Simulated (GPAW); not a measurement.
# TlBr: optical spectrum from first principles

Aim: the dielectric function of TlBr, and the optical constants that follow from it.

Method: DFT, LDA, plane-wave PAW (GPAW data sets), scalar-relativistic, RPA, optical limit, in GPAW 26.7.0.

## 1. The starting structure

It takes space group Pm-3m (No. 221, cubic). The conventional cell has a = 3.980 Å, b = 3.980 Å, c = 3.980 Å, α = 90.00°, β = 90.00°, γ = 90.00°. Nearest to Tl lie 8 Br at 3.45 Å. Nearest to Br lie 8 Tl at 3.45 Å. Farther neighbours and most contacts between anions are not listed.

Structure file:

```xyz
2
Lattice="3.9800 0.0000 0.0000 0.0000 3.9800 0.0000 0.0000 0.0000 3.9800" Properties=species:S:1:pos:R:3 pbc="T T T"
Tl    0.0000    0.0000    0.0000
Br    1.9900    1.9900    1.9900
```

## 2. Bands for the response

The response needs many more empty bands than the density does.

This step: DFT, LDA, plane-wave PAW (GPAW data sets), scalar-relativistic, bands at fixed density (GPAW 26.7.0).

nscf.py reads:

```python
from ase.dft.bandgap import bandgap
from gpaw import GPAW, FermiDirac

calc = GPAW('gs.gpw').fixed_density(kpts={'size': (8, 8, 8), 'gamma': True}, nbands=48, convergence={'bands': 42},
                                    occupations=FermiDirac(0.001), txt='nscf.txt')
print('gap (eV)', bandgap(calc, output=None)[0])
print('direct gap (eV)', bandgap(calc, direct=True, output=None)[0])
print('top band over the Fermi level (eV)', min(calc.get_eigenvalues(kpt=k)[41] for k in range(len(calc.get_ibz_k_points()))) - calc.get_fermi_level())
calc.write('full.gpw', mode='all')
```

Command:

```sh
OMP_NUM_THREADS=1 python nscf.py
```

Numbers of over 12 decimals in the logs are rounded to 6 here.

Log:

```text
Diagonalizing LCAO Hamiltonian
Converting LCAO to pw mode
convergence criteria:
- Maximum integral of absolute [eigenst]ate change: 4e-08 eV^2 / valence electron
maximum number of iterations: 150

SCF iterations
|iter     |      energy | eigst |  dens |
|iter:   1||             | +3.64 |       |
|iter:   2||             | +2.28 |       |
|iter:   3||             | +1.33 |       |
|iter:   4||             | +0.27 |       |
|iter:   5||             | -0.64 |       |
|iter:   6||             | -1.52 |       |
|iter:   7||             | -2.27 |       |
|iter:   8||             | -3.11 |       |
|iter:   9||             | -3.91 |       |
|iter:  10||             | -4.75 |       |
|iter:  11||             | -5.51 |       |
|iter:  12||             | -6.29 |       |
|iter:  13||             | -6.95 |       |
|iter:  14||             | -7.45c|       |
SCF steps: 14
  __  _  _
 | _ |_)|_||  |
 |__||  | ||/\| - 26.7.0

Versions:
  Python: 3.12.14
  ASE:    3.29.0
  Numpy:  2.5.5
  Scipy:  1.18.1
  Libxc:  7.0.0

Input parameters:
  mode=PW(ecut=450.000000),
  convergence={'bands': 42},
  gpts=array([20, 20, 20]),
  kpts=MonkhorstPack(size=(8, 8, 8), gamma=True),
  maxiter=150,
  nbands=48,
  occupations=Occupations(name='fermi-dirac', width=0.001, fixmagmom=False),
  parallel={},
  xc=XC(name='LDA')

--- standard output ---
gap (eV) 1.627456
direct gap (eV) 1.627456
top band over the Fermi level (eV) 30.934932
```

The job ended after 36 s (1 thread of Intel Xeon Platinum 8259CL at 2.50GHz (Skylake/Cascade Lake), shared host; peak memory 0.19 GiB).

This step gave:

- gap on the k-mesh: 1.627 eV
- direct gap on the mesh: 1.627 eV

## 3. Dielectric function, RPA

Local fields let the induced charge screen the field inside the cell, which as a rule lowers ε, most along directions where the density is uneven.

This step: DFT, LDA, plane-wave PAW (GPAW data sets), scalar-relativistic, RPA, optical limit (GPAW 26.7.0).

df.py reads:

```python
from gpaw.response.df import DielectricFunction

df = DielectricFunction('full.gpw', frequencies={'type': 'nonlinear', 'domega0': 0.03, 'omega2': 8},
                        ecut=80,
                        eta=0.1,
                        nbands=42,
                        txt='df.txt')
for direction in ['x']:
    df.get_dielectric_function(xc='RPA', direction=direction, filename=f'df_{direction}.csv')
```

Command:

```sh
OMP_NUM_THREADS=1 python df.py
```

Log:

```text
Using integrator: PointIntegrator
NonLinearFrequencyDescriptor(from 0.000 to 49.845 eV, 465 points)
Nonperiodic BCs:  [False False False]
Using integrator: PointIntegrator
NonLinearFrequencyDescriptor(from 0.000 to 49.845 eV, 465 points)
Nonperiodic BCs:  [False False False]

Calculating chi0 body with:
    Ground state adapter containing:
    Number of spins: 1
    Number of kpoints: 512
    Number of irreducible kpoints: 35
    Number of completely occupied states: 10
    Number of partially occupied states: 10

    Linear response parametrization:
    q_c: [0.0, 0.0, 0.0]
    Number of frequency points: 465
    Planewave cutoff: 80.0
    Number of bands: 42
    Number of planewaves: 93
    Broadening (eta): 0.1

Integrating chi0 body.

Symmetries of q_c:
    Direct symmetries (Uq -> q): 48
    Indirect symmetries (TUq -> q): 0
In total 48 allowed symmetries.

35 groups of equivalent kpoints. 93.1640625% reduction.

Integral kind: spectral function

Calculating chi0 optical extensions with:
    Ground state adapter containing:
    Number of spins: 1
    Number of kpoints: 512
    Number of irreducible kpoints: 35
    Number of completely occupied states: 10
    Number of partially occupied states: 10

    Linear response parametrization:
    Number of frequency points: 465
    Planewave cutoff: 80.0
    Number of bands: 42
    Number of planewaves: 93
    Broadening (eta): 0.1
Integrating chi0 head and wings.

Symmetries of q_c:
    Direct symmetries (Uq -> q): 48
    Indirect symmetries (TUq -> q): 0
In total 48 allowed symmetries.

35 groups of equivalent kpoints. 93.1640625% reduction.

Integral kind: spectral function wings
```

The job ended after 9.8 s (1 thread; peak memory 0.4 GiB).

Numbers from this step:

```
electronic dielectric constant ε∞, mean over x, y and z (by symmetry where fewer were run) : 6.077
main peak of Im epsilon, first axis                                                        : 4.696 eV
centre of weight of the strongest loss peak in the window                                  : 17.30 eV
```

Some rows of df_x.csv (energy; Re and Im without local fields; Re and Im with them):

```text
0.000000, 6.996200, -0.000000, 6.077485, -0.000000
0.555532, 7.109362, 0.042762, 6.175292, 0.037037
1.143969, 7.567841, 0.134646, 6.575677, 0.118922
1.768324, 7.570808, 0.627495, 6.507232, 0.577040
2.431988, 9.755830, 2.688163, 8.380316, 2.404776
3.138794, 9.240773, 4.020840, 7.797360, 3.479095
3.893091, 12.909714, 7.093241, 10.511353, 5.488988
4.699832, 1.151628, 14.526818, 2.203866, 12.146903
5.564682, -1.888667, 6.476408, -1.522494, 5.705066
6.494155, -0.841374, 3.873094, -0.716949, 3.323609
7.495775, -1.426622, 2.558085, -1.382696, 2.267921
8.578281, 0.178284, 2.842209, 0.533869, 2.219909
9.751884, -0.716740, 2.022428, -0.255972, 1.749963
11.028587, 0.052935, 1.450152, 0.264502, 1.253143
12.422601, 0.367046, 1.349192, 0.511289, 0.959550
13.950874, -0.253255, 1.126068, 0.202392, 1.165057
15.633783, 0.003059, 1.187604, 0.487989, 1.142611
17.496047, -0.003873, 0.492140, 0.290699, 0.413541
19.567954, 0.273910, 0.265124, 0.526770, 0.418874
```

The Im ε, E ∥ x has structure finer than the step of the table below, so its rows give means over 0.5 eV, whole bins alone (the curve runs from 0 to 19.9 eV). Peaks (eV: height): 2.94: 5.52, 4.24: 11.0, 4.70: 12.1, 9.48: 2.51.

Values under the direct gap are tails of Lorentzian lines. Im ε, E ∥ x against photon energy; means over each step:

| photon energy (eV) | Im ε, E ∥ x |
| --- | --- |
| 0.5 | 0.0335 |
| 1.0 | 0.0931 |
| 1.5 | 0.626 |
| 2.0 | 0.476 |
| 2.5 | 1.82 |
| 3.0 | 3.96 |
| 3.5 | 4.12 |
| 4.0 | 7.82 |
| 4.5 | 10.4 |
| 5.0 | 8.25 |
| 5.5 | 6.75 |
| 6.0 | 4.31 |
| 6.5 | 3.71 |
| 7.0 | 3.34 |
| 7.5 | 2.09 |
| 8.0 | 1.17 |
| 8.5 | 2.08 |
| 9.0 | 2.13 |
| 9.5 | 2.18 |
| 10.0 | 1.84 |
| 10.5 | 1.23 |
| 11.0 | 1.05 |
| 11.5 | 1.20 |
| 12.0 | 1.06 |
| 12.5 | 0.930 |
| 13.0 | 1.05 |
| 13.5 | 1.32 |
| 14.0 | 1.10 |
| 14.5 | 1.07 |
| 15.0 | 0.933 |
| 15.5 | 1.09 |
| 16.0 | 1.12 |
| 16.5 | 1.11 |
| 17.0 | 0.525 |
| 17.5 | 0.414 |
| 18.0 | 0.408 |
| 18.5 | 0.459 |
| 19.0 | 0.397 |
| 19.5 | 0.420 |

The Re ε, E ∥ x by photon energy:

| photon energy (eV) | Re ε, E ∥ x |
| --- | --- |
| 0 | 6.08 |
| 1 | 6.43 |
| 2 | 7.28 |
| 3 | 7.02 |
| 4 | 10.3 |
| 5 | 0.790 |
| 6 | -0.586 |
| 7 | -1.14 |
| 8 | 0.348 |
| 9 | 0.323 |
| 10 | 0.216 |
| 11 | 0.335 |
| 12 | 0.345 |
| 13 | 0.826 |
| 14 | 0.220 |
| 15 | 0.417 |
| 16 | 0.439 |
| 17 | -0.0530 |
| 18 | 0.473 |
| 19 | 0.483 |

The loss function −Im 1/ε at q → 0, E ∥ x has structure finer than the step of the table below, so its rows give means over 0.5 eV, whole bins alone (the curve runs from 0 to 19.9 eV). Peaks (eV: height): 7.91: 1.08, 10.74: 1.40, 12.18: 0.974, 17.07: 2.28.

Values under the direct gap are tails of Lorentzian lines. Table of loss function −Im 1/ε at q → 0, E ∥ x by energy loss; means over each step:

```
energy loss (eV)  loss function −Im 1/ε at q → 0, E ∥ x
             0.5                                 8.8e-4
             1.0                                0.00221
             1.5                                 0.0131
             2.0                                0.00884
             2.5                                 0.0254
             3.0                                 0.0471
             3.5                                 0.0564
             4.0                                 0.0502
             4.5                                 0.0815
             5.0                                  0.122
             5.5                                  0.143
             6.0                                  0.222
             6.5                                  0.263
             7.0                                  0.270
             7.5                                  0.372
             8.0                                  0.751
             8.5                                  0.443
             9.0                                  0.455
             9.5                                  0.453
            10.0                                  0.542
            10.5                                  0.808
            11.0                                  0.893
            11.5                                  0.745
            12.0                                  0.881
            12.5                                  0.843
            13.0                                  0.633
            13.5                                  0.643
            14.0                                  0.846
            14.5                                  0.770
            15.0                                  0.890
            15.5                                  0.754
            16.0                                  0.801
            16.5                                  0.899
            17.0                                   1.90
            17.5                                   1.74
            18.0                                   1.18
            18.5                                   1.17
            19.0                                  0.998
            19.5                                  0.940
```

Refractive index n and extinction k against photon energy:

```csv
photon energy (eV),n,k
0.0,2.47,0
0.5,2.48,0.00660
1.0,2.54,0.0172
1.5,2.69,0.106
2.0,2.70,0.0693
2.5,2.83,0.432
3.0,2.79,0.858
3.5,2.77,0.779
4.0,3.44,1.23
4.5,2.80,1.67
5.0,2.04,1.83
5.5,1.48,2.06
6.0,1.32,1.53
6.5,1.16,1.43
7.0,1.08,1.52
7.5,0.790,1.42
8.0,0.853,0.618
8.5,1.18,0.875
9.0,1.16,1.01
9.5,1.12,1.11
10.0,1.01,0.898
10.5,0.654,0.950
11.0,0.900,0.689
11.5,0.945,0.639
12.0,0.856,0.623
12.5,0.895,0.557
13.0,1.03,0.485
13.5,1.00,0.664
14.0,0.814,0.664
14.5,0.947,0.584
15.0,0.837,0.533
15.5,0.919,0.585
16.0,0.893,0.599
16.5,0.737,0.782
17.0,0.461,0.513
17.5,0.632,0.328
18.0,0.735,0.262
18.5,0.722,0.322
19.0,0.740,0.255
19.5,0.771,0.269
```

The reflectivity at normal incidence, E ∥ x has structure finer than the step of the table below, so its rows give means over 0.5 eV, whole bins alone (the curve runs from 0 to 19.9 eV). Peaks (eV: height): 2.90: 29.7, 4.75: 43.8, 5.42: 45.1, 7.61: 42.7, 9.62: 24.2, 10.59: 29.1, 16.85: 25.5.

Reflectivity at normal incidence, E ∥ x against photon energy; means over each step:

| photon energy (eV) | reflectivity at normal incidence, E ∥ x (%) |
| --- | --- |
| 0.5 | 18.1 |
| 1.0 | 18.9 |
| 1.5 | 20.3 |
| 2.0 | 21.2 |
| 2.5 | 24.3 |
| 3.0 | 26.8 |
| 3.5 | 25.6 |
| 4.0 | 33.9 |
| 4.5 | 37.5 |
| 5.0 | 37.8 |
| 5.5 | 41.6 |
| 6.0 | 34.2 |
| 6.5 | 30.9 |
| 7.0 | 35.3 |
| 7.5 | 38.2 |
| 8.0 | 15.9 |
| 8.5 | 15.0 |
| 9.0 | 17.0 |
| 9.5 | 20.6 |
| 10.0 | 19.7 |
| 10.5 | 26.4 |
| 11.0 | 11.4 |
| 11.5 | 10.6 |
| 12.0 | 11.8 |
| 12.5 | 7.85 |
| 13.0 | 6.31 |
| 13.5 | 10.0 |
| 14.0 | 11.5 |
| 14.5 | 8.94 |
| 15.0 | 8.94 |
| 15.5 | 8.75 |
| 16.0 | 10.5 |
| 16.5 | 18.9 |
| 17.0 | 21.3 |
| 17.5 | 9.93 |
| 18.0 | 5.63 |
| 18.5 | 5.74 |
| 19.0 | 4.29 |
| 19.5 | 3.95 |

Optical constants at common wavelengths, from n + ik = √ε:

```csv
wavelength (nm),n,k,R (%),1/α
1550,2.51,0.012,18.5,10 µm
1064,2.57,0.024,19.3,3.5 µm
800,2.70,0.158,21.3,403 nm
633,2.67,0.068,20.8,739 nm
450,3.07,0.321,26.4,111 nm
365,2.78,0.750,25.1,39 nm
193,1.18,1.508,32.9,10 nm
```

Below the direct gap, k and the depth come from the tails of the Lorentzian lines, not from transitions.

## 4. Summary of results

```json
{
 "electronic dielectric constant ε∞, mean over x, y and z (by symmetry where fewer were run) (RPA)": "6.08",
 "main peak of Im epsilon, first axis": "4.70 eV",
 "centre of weight of the strongest loss peak in the window, first axis": "17.3 eV"
}
```

What this shows: At this level (LDA, RPA) TlBr has ε∞ = 6.08 and n = 2.51 at 1550 nm, and Im ε peaks at 4.7 eV. On the mesh the gap is 1.63 eV and the least direct gap 1.63 eV. Local fields change the static value along x from 7.00 to 6.08 (-13 %). Distinct maxima of Im ε, read by a parabola through the highest points, lie at 2.95 eV (5.5), 4.24 eV (11), 4.70 eV (12) and 5.29 eV (8.9). Excitons and phonon-assisted transitions are missing; LDA gaps are as a rule too small, which pulls the onset down and ε∞ up, while the missing spin-orbit coupling works the other way with such heavy atoms. Spin-orbit coupling is left out although heavy atoms are present. The sum runs over mesh points, so small or evenly spaced maxima can still be ripples of the mesh.

[Machine, clock and banner lines and Python warnings are left out of the logs.]

[Logs are printed without paths, hosts, clocks, repeated set-up lines and the standing remarks that a program may print on its own settings, such as how far it seeks lower states.]

[Hosts, paths, dates, database ids (printed as entryN), source tags and the programs' standing remarks are cut or masked in the printed files.]
